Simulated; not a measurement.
# Na2WO4 (Fd-3m): H_O, q = +1

Aim: the structure, spin and electronic states of H_O in Na2WO4 (Fd-3m) with charge +1. The model is a cell of 56 host atoms with 1 O taken out and 1 H put in.

Method: plane-wave PAW DFT, PBEsol; relaxation and single points of a defect supercell at fixed charge in a uniform background.

**1. The structure**

The cell holds 56 atoms: 16 Na, 8 W, 31 O and 1 H. Cell: a = 9.109 Å, b = 9.109 Å, c = 9.109 Å, α = 90.0°, β = 90.0°, γ = 90.0°. It derives from Na2WO4 (space group Fd-3m). Nearest the centre at fractional (0.387, 0.387, 0.387): H53 at 0.00 Å, W24 at 1.79 Å, Na9 at 2.39 Å, Na1 at 2.39 Å, Na5 at 2.39 Å, O42 at 2.92 Å, O47 at 2.92 Å, O52 at 2.92 Å. The cell carries charge +1.

Known beforehand: the electronic dielectric constant, 2.87, and the static one, 6.09, from a response run on this crystal (DFPT, PBEsol) at that run's own cell.

The cell's shortest repeat is 9.1 Å.

**2. Geometry, PBEsol**

Each atom starts 0.05 Å or so off its site in a random direction: a symmetric start keeps its symmetry, and would miss off-centre moves and Jahn–Teller distortions. Forces are taken at one point at (¼, ¼, ¼). The cell holds 1 electron fewer than the neutral one, with a uniform background that keeps it neutral on the whole.

qp1.relax/input.yaml reads:

```yaml
crystal:
  lattice:
    - [9.1091061, 0.0, 0.0]
    - [0.0, 9.1091061, 0.0]
    - [0.0, 0.0, 9.1091061]
  atoms:
    - { symbol: Na, position: [0.125, 0.375, 0.375] }
    - { symbol: Na, position: [0.125, 0.875, 0.875] }
    - { symbol: Na, position: [0.625, 0.375, 0.875] }
    - { symbol: Na, position: [0.625, 0.875, 0.375] }
    - { symbol: Na, position: [0.375, 0.125, 0.375] }
    - { symbol: Na, position: [0.375, 0.625, 0.875] }
    - { symbol: Na, position: [0.875, 0.125, 0.875] }
    - { symbol: Na, position: [0.875, 0.625, 0.375] }
    - { symbol: Na, position: [0.375, 0.375, 0.125] }
    - { symbol: Na, position: [0.375, 0.875, 0.625] }
    - { symbol: Na, position: [0.875, 0.375, 0.625] }
    - { symbol: Na, position: [0.875, 0.875, 0.125] }
    - { symbol: Na, position: [0.125, 0.125, 0.125] }
    - { symbol: Na, position: [0.125, 0.625, 0.625] }
    - { symbol: Na, position: [0.625, 0.125, 0.625] }
    - { symbol: Na, position: [0.625, 0.625, 0.125] }
    - { symbol: W, position: [0.25, 0.25, 0.75] }
    - { symbol: W, position: [0.25, 0.75, 0.25] }
    - { symbol: W, position: [0.75, 0.25, 0.25] }
    - { symbol: W, position: [0.75, 0.75, 0.75] }
    - { symbol: W, position: [0.0, 0.0, 0.5] }
    - { symbol: W, position: [0.0, 0.5, 0.0] }
    - { symbol: W, position: [0.5, 0.0, 0.0] }
    - { symbol: W, position: [0.5, 0.5, 0.5] }
    - { symbol: O, position: [0.36328797, 0.13671203, 0.63671203] }
    - { symbol: O, position: [0.36328797, 0.63671203, 0.13671203] }
    - { symbol: O, position: [0.86328797, 0.13671203, 0.13671203] }
    - { symbol: O, position: [0.86328797, 0.63671203, 0.63671203] }
    - { symbol: O, position: [0.13671203, 0.36328797, 0.63671203] }
    - { symbol: O, position: [0.13671203, 0.86328797, 0.13671203] }
    - { symbol: O, position: [0.63671203, 0.36328797, 0.13671203] }
    - { symbol: O, position: [0.63671203, 0.86328797, 0.63671203] }
    - { symbol: O, position: [0.13671203, 0.13671203, 0.86328797] }
    - { symbol: O, position: [0.13671203, 0.63671203, 0.36328797] }
    - { symbol: O, position: [0.63671203, 0.13671203, 0.36328797] }
    - { symbol: O, position: [0.63671203, 0.63671203, 0.86328797] }
    - { symbol: O, position: [0.36328797, 0.36328797, 0.86328797] }
    - { symbol: O, position: [0.36328797, 0.86328797, 0.36328797] }
    - { symbol: O, position: [0.86328797, 0.36328797, 0.36328797] }
    - { symbol: O, position: [0.86328797, 0.86328797, 0.86328797] }
    - { symbol: O, position: [0.38671203, 0.11328797, 0.11328797] }
    - { symbol: O, position: [0.38671203, 0.61328797, 0.61328797] }
    - { symbol: O, position: [0.88671203, 0.11328797, 0.61328797] }
    - { symbol: O, position: [0.88671203, 0.61328797, 0.11328797] }
    - { symbol: O, position: [0.11328797, 0.38671203, 0.11328797] }
    - { symbol: O, position: [0.11328797, 0.88671203, 0.61328797] }
    - { symbol: O, position: [0.61328797, 0.38671203, 0.61328797] }
    - { symbol: O, position: [0.61328797, 0.88671203, 0.11328797] }
    - { symbol: O, position: [0.11328797, 0.11328797, 0.38671203] }
    - { symbol: O, position: [0.11328797, 0.61328797, 0.88671203] }
    - { symbol: O, position: [0.61328797, 0.11328797, 0.88671203] }
    - { symbol: O, position: [0.61328797, 0.61328797, 0.38671203] }
    - { symbol: H, position: [0.38671203, 0.38671203, 0.38671203] }
    - { symbol: O, position: [0.38671203, 0.88671203, 0.88671203] }
    - { symbol: O, position: [0.88671203, 0.38671203, 0.88671203] }
    - { symbol: O, position: [0.88671203, 0.88671203, 0.38671203] }
  host:
    repeats: [1, 1, 1]
    atoms:
      - { symbol: Na, position: [0.125, 0.375, 0.375] }
      - { symbol: Na, position: [0.125, 0.875, 0.875] }
      # ... 54 more atoms of the perfect host
total_charge: 1
basis:
  ecutwfc: 420
  xc_grid: 2
hamiltonian:
  xc: pbesol
kpoints:
  mp_grid: { grid: [1, 1, 1], shift: [0.25, 0.25, 0.25] }
scf:
  occupations: { method: fixed }
  max_iter: 60
output:
  forces: true
  charged_corrections:
    epsilon: 2.87
    static_epsilon: 6.09
    defect_position: [0.386712, 0.386712, 0.386712]
relax:
  f_tol: 0.02
  max_steps: 80
  random_displacement: { amplitude: 0.05, seed: 7066 }
checkpoint:
  write: "../qp1.relax.run"
  compress: false
  write_wavefunctions: true
  write_every: 100000
```

Started as:

```sh
$ dft run input.yaml --threads 4 --pin off --max-ram 7536MiB --backend cpu --events-out ev --progress --plain --runs-dir out
```

Numbers of over 12 decimals in the logs are rounded to 6 here.

The log of the run:

```text
[... repeated set-up lines and file paths are left out, and long positions are rounded to six places ...]
Engine: dft, aarch64-unknown-linux-gnu
Pseudopotentials: kind: paw
Pseudopotential: Na, paw, valence charge 9, recommended cutoff 420 eV (normal), Na.paw
Pseudopotential: W, paw, valence charge 14, recommended cutoff 420 eV (normal), W.paw
Pseudopotential: O, paw, valence charge 6, recommended cutoff 420 eV (normal), O.paw
Pseudopotential: H, paw, valence charge 1, recommended cutoff 420 eV (normal), H.paw
Functional definition: PBEsol
  exchange = pbesol_x
  correlation = pbesol_c
Crystal: 56 atoms, lattice volume = 755.835 Å³
Basis set: ecut = 420 eV, 14771 PW (Γ), exchange–correlation on 128×128×128 points (8 copies of the dense FFT grid, shifted against one another)
Bands: 277, of which v1, the nominal top of the filled ones, is band 221 counted from 1 (220 counted from 0)
Symmetry: 1 space group operations
k-points: 1
Non-local potential: Na, projectors of the file, l = 0: 3, l = 1: 2, l = 2: 1
Non-local potential: W, projectors of the file, l = 0: 3, l = 1: 2, l = 2: 2, l = 3: 1
Non-local potential: O, projectors of the file, l = 0: 2, l = 1: 2, l = 2: 1
Non-local potential: H, projectors of the file, l = 0: 2, l = 1: 1
PAW form: soft (Blöchl's): semilocal exchange-correlation on the pseudo side does not see the compensation charge
PAW frozen core: Na, regenerated for the run's functional, and the local potential with it (the file was generated under x = pbe(κ = 0.804, μ = 0.219515), c = pbe(β = 0.066725))
PAW frozen core: W, regenerated for the run's functional, and the local potential with it (the file was generated under x = pbe(κ = 0.804, μ = 0.219515), c = pbe(β = 0.066725))
PAW frozen core: O, regenerated for the run's functional, and the local potential with it (the file was generated under x = pbe(κ = 0.804, μ = 0.219515), c = pbe(β = 0.066725))
PAW one-centre angular grid: Na, 110 points (default); XC on 64 Gauss nodes
PAW one-centre angular grid: W, 590 points (default); XC on 64 Gauss nodes
PAW one-centre angular grid: O, 110 points (default); XC on 64 Gauss nodes
PAW one-centre angular grid: H, 110 points (default); XC on 64 Gauss nodes
Initial density: superposition of atomic densities (neutral atoms scaled as one to the charged cell's electrons: chi_scale 0, normalization atom), corrected by the library's trained network
Initial wavefunctions: pseudopotential atomic-orbital guess
Functional: x = pbesol(κ = 0.804, μ = 0.123457), c = pbesol(β = 0.046)
SCF iter   1: F=—  HF=-123111.740438 eV  |F-HF|=—  |Δ(HF+E_count)|=         —  Δρ=1.36e-2  dr2=2.03e0  ethr=1.77e-3  ⟨swp⟩=5.0  Hψ=788  notcnv=0  defer=54
preconditioner: auto → Resta (q_TF=auto, 2.495 Å⁻¹)  ε∞=3.4  [insulator: Δε(μ)=3.093 eV  Ē_g=16.283 eV  n_scr=202 (ndim 8)  ℏωp=25.1 eV  f_vac=0.049  ε∞_Penn≈3.4]
SCF iter   2: F=—  HF=-123111.350272 eV  |F-HF|=—  |Δ(HF+E_count)|=   3.90e-1  Δρ=6.64e-3  dr2=4.59e-1  ethr=4.59e-4  ⟨swp⟩=2.0  Hψ=420  notcnv=0  defer=53
SCF iter   3: F=—  HF=-123111.262884 eV  |F-HF|=—  |Δ(HF+E_count)|=   8.74e-2  Δρ=2.03e-3  dr2=8.43e-2  ethr=1.04e-4  ⟨swp⟩=2.0  Hψ=324  notcnv=0  defer=54
SCF iter   4: F=—  HF=-123111.236387 eV  |F-HF|=—  |Δ(HF+E_count)|=   2.65e-2  Δρ=1.91e-3  dr2=3.92e-2  ethr=1.91e-5  ⟨swp⟩=3.0  Hψ=425  notcnv=0  defer=54
SCF iter   5: F=—  HF=-123111.229118 eV  |F-HF|=—  |Δ(HF+E_count)|=   7.27e-3  Δρ=6.72e-4  dr2=5.67e-3  ethr=8.86e-6  ⟨swp⟩=3.0  Hψ=424  notcnv=0  defer=54
SCF iter   6: F=—  HF=-123111.236519 eV  |F-HF|=—  |Δ(HF+E_count)|=   7.40e-3  Δρ=2.84e-4  dr2=6.87e-4  ethr=1.28e-6  ⟨swp⟩=2.0  Hψ=353  notcnv=0  defer=54
SCF iter   7: F=—  HF=-123111.236546 eV  |F-HF|=—  |Δ(HF+E_count)|=   2.78e-5  Δρ=1.70e-4  dr2=2.26e-4  ethr=1.55e-7  ⟨swp⟩=2.0  Hψ=351  notcnv=0  defer=54
SCF iter   8: F=—  HF=-123111.236548 eV  |F-HF|=—  |Δ(HF+E_count)|=   2.07e-6  Δρ=4.27e-5  dr2=1.18e-5  ethr=5.12e-8  ⟨swp⟩=2.0  Hψ=351  notcnv=0  defer=54
SCF iter   9: F=-123111.236550 eV  HF=-123111.236555 eV  |F-HF|=4.56e-6  |Δ(HF+E_count)|=   6.63e-6  Δρ=3.19e-5  dr2=8.22e-6  ethr=2.26e-9  ⟨swp⟩=4.0  Hψ=766  notcnv=0
SCF 1 converged in 9 iterations: F = -123111.236550 eV  dr2 = 8.22e-6
  greatest PAW one-centre occupation: 1.000 electrons in one spin orbital (limit 2), on the W atom at site 23 (counted from 0), in its partial waves of l = 0
relax step   1: F+E_penalty+E_count = -123111.23655043 eV  Δ(F+E_penalty+E_count) = +0.000e0 eV  max|allowed force component| = 5.142e0 eV/Å  Δτ_max = 0.0000 Å  (9 SCF iters, dr2 threshold 1.00e-5 eV, accepted)
[... the SCF cycles and remarks between the steps are left out from here to the last step ...]
relax step   2: F+E_penalty+E_count = -123113.19293512 eV  Δ(F+E_penalty+E_count) = -1.956e0 eV  max|allowed force component| = 4.444e-1 eV/Å  Δτ_max = 0.1991 Å  (7 SCF iters, dr2 threshold 1.00e-4 eV, accepted)
relax step   3: F+E_penalty+E_count = -123113.31098018 eV  Δ(F+E_penalty+E_count) = -1.180e-1 eV  max|allowed force component| = 1.837e-1 eV/Å  Δτ_max = 0.0634 Å  (7 SCF iters, dr2 threshold 1.23e-5 eV, accepted)
relax step   4: F+E_penalty+E_count = -123113.34139996 eV  Δ(F+E_penalty+E_count) = -3.042e-2 eV  max|allowed force component| = 7.058e-2 eV/Å  Δτ_max = 0.0398 Å  (7 SCF iters, dr2 threshold 2.11e-6 eV, accepted)
relax step   5: F+E_penalty+E_count = -123113.34517868 eV  Δ(F+E_penalty+E_count) = -3.779e-3 eV  max|allowed force component| = 2.606e-2 eV/Å  Δτ_max = 0.0214 Å  (7 SCF iters, dr2 threshold 7.36e-7 eV, accepted)
SCF iter   1: F=—  HF=-123113.338370 eV  |F-HF|=—  |Δ(HF+E_count)|=         —  Δρ=2.29e-4  dr2=2.05e-4  ethr=1.01e-6  ⟨swp⟩=4.0  Hψ=503  notcnv=0  defer=54
SCF iter   2: F=—  HF=-123113.338325 eV  |F-HF|=—  |Δ(HF+E_count)|=   4.48e-5  Δρ=1.23e-4  dr2=5.95e-5  ethr=4.63e-8  ⟨swp⟩=1.0  Hψ=295  notcnv=0  defer=48
SCF iter   3: F=—  HF=-123113.345278 eV  |F-HF|=—  |Δ(HF+E_count)|=   6.95e-3  Δρ=7.49e-5  dr2=3.91e-5  ethr=1.35e-8  ⟨swp⟩=2.0  Hψ=442  notcnv=0  defer=48
SCF iter   4: F=—  HF=-123113.345271 eV  |F-HF|=—  |Δ(HF+E_count)|=   7.12e-6  Δρ=1.23e-5  dr2=8.25e-7  ethr=8.85e-9  ⟨swp⟩=2.0  Hψ=353  notcnv=0  defer=48
SCF iter   5: F=—  HF=-123113.345272 eV  |F-HF|=—  |Δ(HF+E_count)|=   7.40e-7  Δρ=8.85e-6  dr2=6.14e-7  ethr=1.87e-10  ⟨swp⟩=2.0  Hψ=402  notcnv=0  defer=48
SCF iter   6: F=-123113.345272 eV  HF=-123113.345272 eV  |F-HF|=3.20e-8  |Δ(HF+E_count)|=   8.00e-8  Δρ=2.80e-6  dr2=5.60e-8  ethr=2.26e-11  ⟨swp⟩=3.0  Hψ=882  notcnv=0
SCF 6 converged in 6 iterations: F = -123113.345272 eV  dr2 = 5.60e-8
relax step   6: F+E_penalty+E_count = -123113.34527151 eV  Δ(F+E_penalty+E_count) = -9.283e-5 eV  max|allowed force component| = 1.271e-2 eV/Å  Δτ_max = 0.0027 Å  (6 SCF iters, accepted)
NSCF: frozen V_eff on 1 k-points
the band table was solved once a step of the walk had ended and its energy, with any forces and stress, was formed, with the checks that follow a solve (1122 applications of the Hamiltonian). They found nothing against the state; [...]
SCF converged after 6 iterations
Free energy (F): -123113.345272 eV
Harris-Foulkes:  -123113.345272 eV  (|F-HF|=3.20e-8)
Internal energy: -123113.345272 eV  (E = F + TS)
E sigma→0 (E₀):  -123113.345272 eV
Fermi energy:    4.308535 eV
--- Per-component energies (eV) ---
  E_band       = -5827.298265
  E_kinetic    = 10919.796814
  E_local      = -40288.108565  (includes V_loc(G=0)·N_el)
  E_nonlocal   = 3372.979259
  E_hartree    = 14239.223582
  E_xc         = -4977.729731
  E_vxc        = -5576.580651  (∫ρ·V_xc dr)
  E_paw        = -76258.137150  (= ΣΔE_a)
  E_vpaw       = -2733.917795  (= ΣTr[D̂ρ^β])
  E_aug_tail   = 0.075221  (compensation charges beyond the density's cutoff)
  E_ewald      = -30125.188064
  E_core_change = 3.743363  (= ΣΔE_core)
  E_smearing   = -0.000000  (= −TS)
  E_closure    = 0.000000  (closes the sum)
  E_deformation_potential = 14.147509  (in the stress; not in F)
  Σ components = -123113.345272   (vs F -123113.345272, Δ=0.00e0)
--- Forces (eV/Å), atoms counted from 1 ---
  atom   1  Na    -0.00039240    -0.00021106    -0.00025355
  atom   2  Na     0.00012632     0.00001655     0.00012992
  [... 2 atoms left out ...]
  atom   5  Na    -0.00036578    -0.00039098    -0.00026346
  [... 3 atoms left out ...]
  atom   9  Na    -0.00026469    -0.00030176    -0.00066597
  [... 14 atoms left out ...]
  atom  24  W     -0.01061521    -0.01076448    -0.01117183
  atom  25  O      0.00014399     0.00006922     0.00031307
  atom  26  O      0.00002655     0.00025140     0.00013671
  [... 15 atoms left out ...]
  atom  42  O      0.00235320    -0.00170240    -0.00160101
  [... 4 atoms left out ...]
  atom  47  O     -0.00167138     0.00240329    -0.00195346
  [... 4 atoms left out ...]
  atom  52  O     -0.00174967    -0.00180689     0.00250319
  atom  53  H      0.01271337     0.01264840     0.01271443
  [... 3 atoms left out ...]
  max |Σ_I F_I| component: 1.13e-4 eV/Å
--- Charged-cell corrections in eV (Makov–Payne, q = +1.000 e, ε = 6.090) ---
  F (periodic)     = -123113.345272  (uncorrected; the corrections below are reported, never added to it)
  E_corr1          = +0.368242  (monopole, q²α_M/2εL)
  F Makov-Payne    = -123112.977029  (F + E_corr1; no measured alignment; for a localised charge, not one spread in a band: unchecked)
  no potential alignment in this run, which stands beside a crystal: run the host's input off dft write-host-input, and read the two finished runs by dft place-levels (neither reads a slab, a wire or a sheet, whose cell leaves a vacuum)
--- Band table (eV) ---
  k-point 0: bands = ["-69.2007", "-68.5028", "-68.5028", "-68.5028", [... 269 left out ...] "14.3082", "14.3083", "14.5299", "14.5299"]
--- Relaxed structure (6 steps of the walk, 6 accepted, 0 SCFs on fresh bases) ---
  F+E_penalty+E_count = -123113.34527151 eV   max|allowed force component| = 1.271e-2 eV/Å
  atoms:
    - { symbol: Na, position: [0.104637, 0.370568, 0.370838] }
    - { symbol: Na, position: [0.124359, 0.875361, 0.875616] }
    [... 2 atoms left out ...]
    - { symbol: Na, position: [0.369858, 0.105362, 0.370835] }
    [... 3 atoms left out ...]
    - { symbol: Na, position: [0.369854, 0.370580, 0.105640] }
    [... 14 atoms left out ...]
    - { symbol: W, position: [0.509090, 0.509818, 0.510089] }
    - { symbol: O, position: [0.366060, 0.141533, 0.627912] }
    - { symbol: O, position: [0.366069, 0.627652, 0.141789] }
    [... 15 atoms left out ...]
    - { symbol: O, position: [0.390934, 0.617099, 0.617360] }
    [... 4 atoms left out ...]
    - { symbol: O, position: [0.616365, 0.391666, 0.617371] }
    [... 4 atoms left out ...]
    - { symbol: O, position: [0.616366, 0.617090, 0.391932] }
    - { symbol: H, position: [0.398896, 0.399623, 0.399892] }
    [... 3 atoms left out ...]
```

Elapsed: 60 s, on 4 threads of Arm Neoverse V1, shared host; peak memory 1.4 GiB.

Relaxation path:

```
step  energy less that of the first step (eV)  largest force component (eV/Å)
   1                                   0.0000                          5.1420
   2                                  -1.9564                          0.4444
   3                                  -2.0744                          0.1837
   4                                  -2.1049                          0.0706
   5                                  -2.1086                          0.0261
   6                                  -2.1087                          0.0127
```

The atoms that moved most (Å, from the sites as typed, ahead of the random displacement, the mean shift of all atoms taken out):

```
atom      dx      dy      dz  length
 Na1  -0.184  -0.046  -0.045   0.195
 Na5  -0.045  -0.184  -0.045   0.195
 Na9  -0.045  -0.045  -0.184   0.195
 H53   0.112   0.112   0.113   0.195
 W24   0.084   0.084   0.084   0.146
 O39  -0.095   0.028   0.028   0.103
 O38   0.028  -0.095   0.028   0.103
 O37   0.028   0.028  -0.095   0.103
```

The largest force component ends at 0.0127 eV/Å, within the tolerance of 0.02 eV/Å. The energy fell by 2.11 eV, counted from the randomly displaced start.

Neighbours of H53 at the end:

```
atom  distance (Å)
 W24         1.739
 Na9         2.706
 Na1         2.706
 Na5         2.706
 O52         2.802
 O42         2.802
 O47         2.802
 O29         3.151
 O34         3.151
 O35         3.151
 O25         3.151
 O31         3.151
 O26         3.151
```

(Part 1 of 2 ends here.)

[Logs are printed without paths, hosts, clocks, repeated set-up lines and the standing remarks that a program may print on its own settings, such as how far it seeks lower states.]

[Hosts, paths, dates, database ids (printed as entryN), source tags and the programs' standing remarks are cut or masked in the printed files.]

[A defect's name tells the site on which it was built; relaxed atoms can leave that site.]

[For some hosts the program warned that the k-mesh of the response run may be too coarse for force constants and the static dielectric constant; such warnings are not shown here.]
